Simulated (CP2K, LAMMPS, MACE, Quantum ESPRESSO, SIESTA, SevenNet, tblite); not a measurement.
# Pressure against volume in a static frame of ionic liquid Pyr13+ BF4- from 450 K (128 atoms), MACE MP-0b2 small

Density of this cell: 1.16 g/cm³. The cell holds 128 atoms: 32 C, 4 N, 72 H, 4 B and 16 F. Cell: a = 10.731 Å, b = 10.731 Å, c = 10.731 Å, α = 90.0°, β = 90.0°, γ = 90.0°. 4 Pyr13+, 4 BF4- placed at random, at 1.16 g/cm³; overlaps pushed apart, then 10 ps at 700 K with stiff harmonic cages for PF6 and BF4 with UFF radii; MMFF94 bonds, angles, torsions, charges and radii (Halgren, J. Comput. Chem. 17, 490 (1996)) in harmonic and 12-6 forms; charges of ions scaled by 0.8. Snapshot after 30 ps at 450 K and fixed volume. Then the atoms were relaxed with SevenNet 0 in the fixed cell.

Calculated with MACE MP-0b2 small: MACE MP-0b2 small, trained on PBE(+U) plane-wave data, no dispersion term. The unchanged cell has V0 = 9.6531 Å³ an atom and P0 = 0.332 GPa. It is scaled evenly, and SevenNet 0 relaxes the atoms at each volume before the single point.

| volume (Å³/atom) | pressure (GPa) |
| --- | --- |
| 9.0739 | 1.024 |
| 9.3635 | 0.6728 |
| 9.9427 | ? |
| 10.232 | -0.1452 |

**Question.** Fit a second-order expansion in ln V to the rows given and interpolate to the withheld row.

Worked fit:

To second order in u = ln(V/V0), P = P0 − B u + ½ B B′ u², with B the bulk modulus at V0 and B′ its pressure derivative. So v = (P − P0)/u is a line in u, with intercept −B and slope ½ B B′.

| u | v (GPa) |
| --- | --- |
| -0.0618754 | -11.1741 |
| -0.0304592 | -11.1822 |
| 0.0582689 | -8.19305 |

With n = 3: mean u = -0.0113552, mean v = -10.1831, Σ(u − ū)² = 0.0077648, Σ(u − ū)(v − v̄) = 0.20771. Slope b = 0.20771 / 0.0077648 = 26.750; intercept a = v̄ − b ū = -9.8793.

So B = 9.88 GPa and B′ = 2b/B = 5.4. At the withheld volume u = 0.02956, v = a + b u = -9.089 GPa, and P = P0 + u v.

Prediction at 9.9427: 0.06355 GPa. The run gave 0.0157 GPa, so the fit is high by 0.048 GPa (4.1 % of the range of the table).

B′ = 5.4 rests on three points, and the miss at the fourth puts it in doubt. Among the rows given, the largest miss of the fit is at 9.0739, by 0.022 GPa (1.9 % of the range of the table).

Limits: Static cells at zero temperature, with the cell shape held. The atoms follow SevenNet 0, not this level's own minimum.

Wall times in the study that this comes from, which may hold more runs than are used here (BH18C8NF4, 128 atoms), on shared hosts:

| program | run | level | k-mesh | basis | hardware | runs | wall time |
| --- | --- | --- | --- | --- | --- | --- | --- |
| Quantum ESPRESSO's pw.x | SCF | PBE+D3(BJ) | 1×1×1 | – | 4 MPI ranks of Arm Neoverse V1 | 5 | 87 s to 1.8 min each |

[Hosts, paths, dates, database ids (printed as entryN), source tags and the programs' standing remarks are cut or masked in the printed files.]

[The MMFF94 radii named for the starting cell were scaled by 0.96; in molecules described by MMFF94, hydrogen bound to N, O or S took a small fixed 12-6 site in their place.]

[This study's Quantum ESPRESSO runs used version 7.5.]
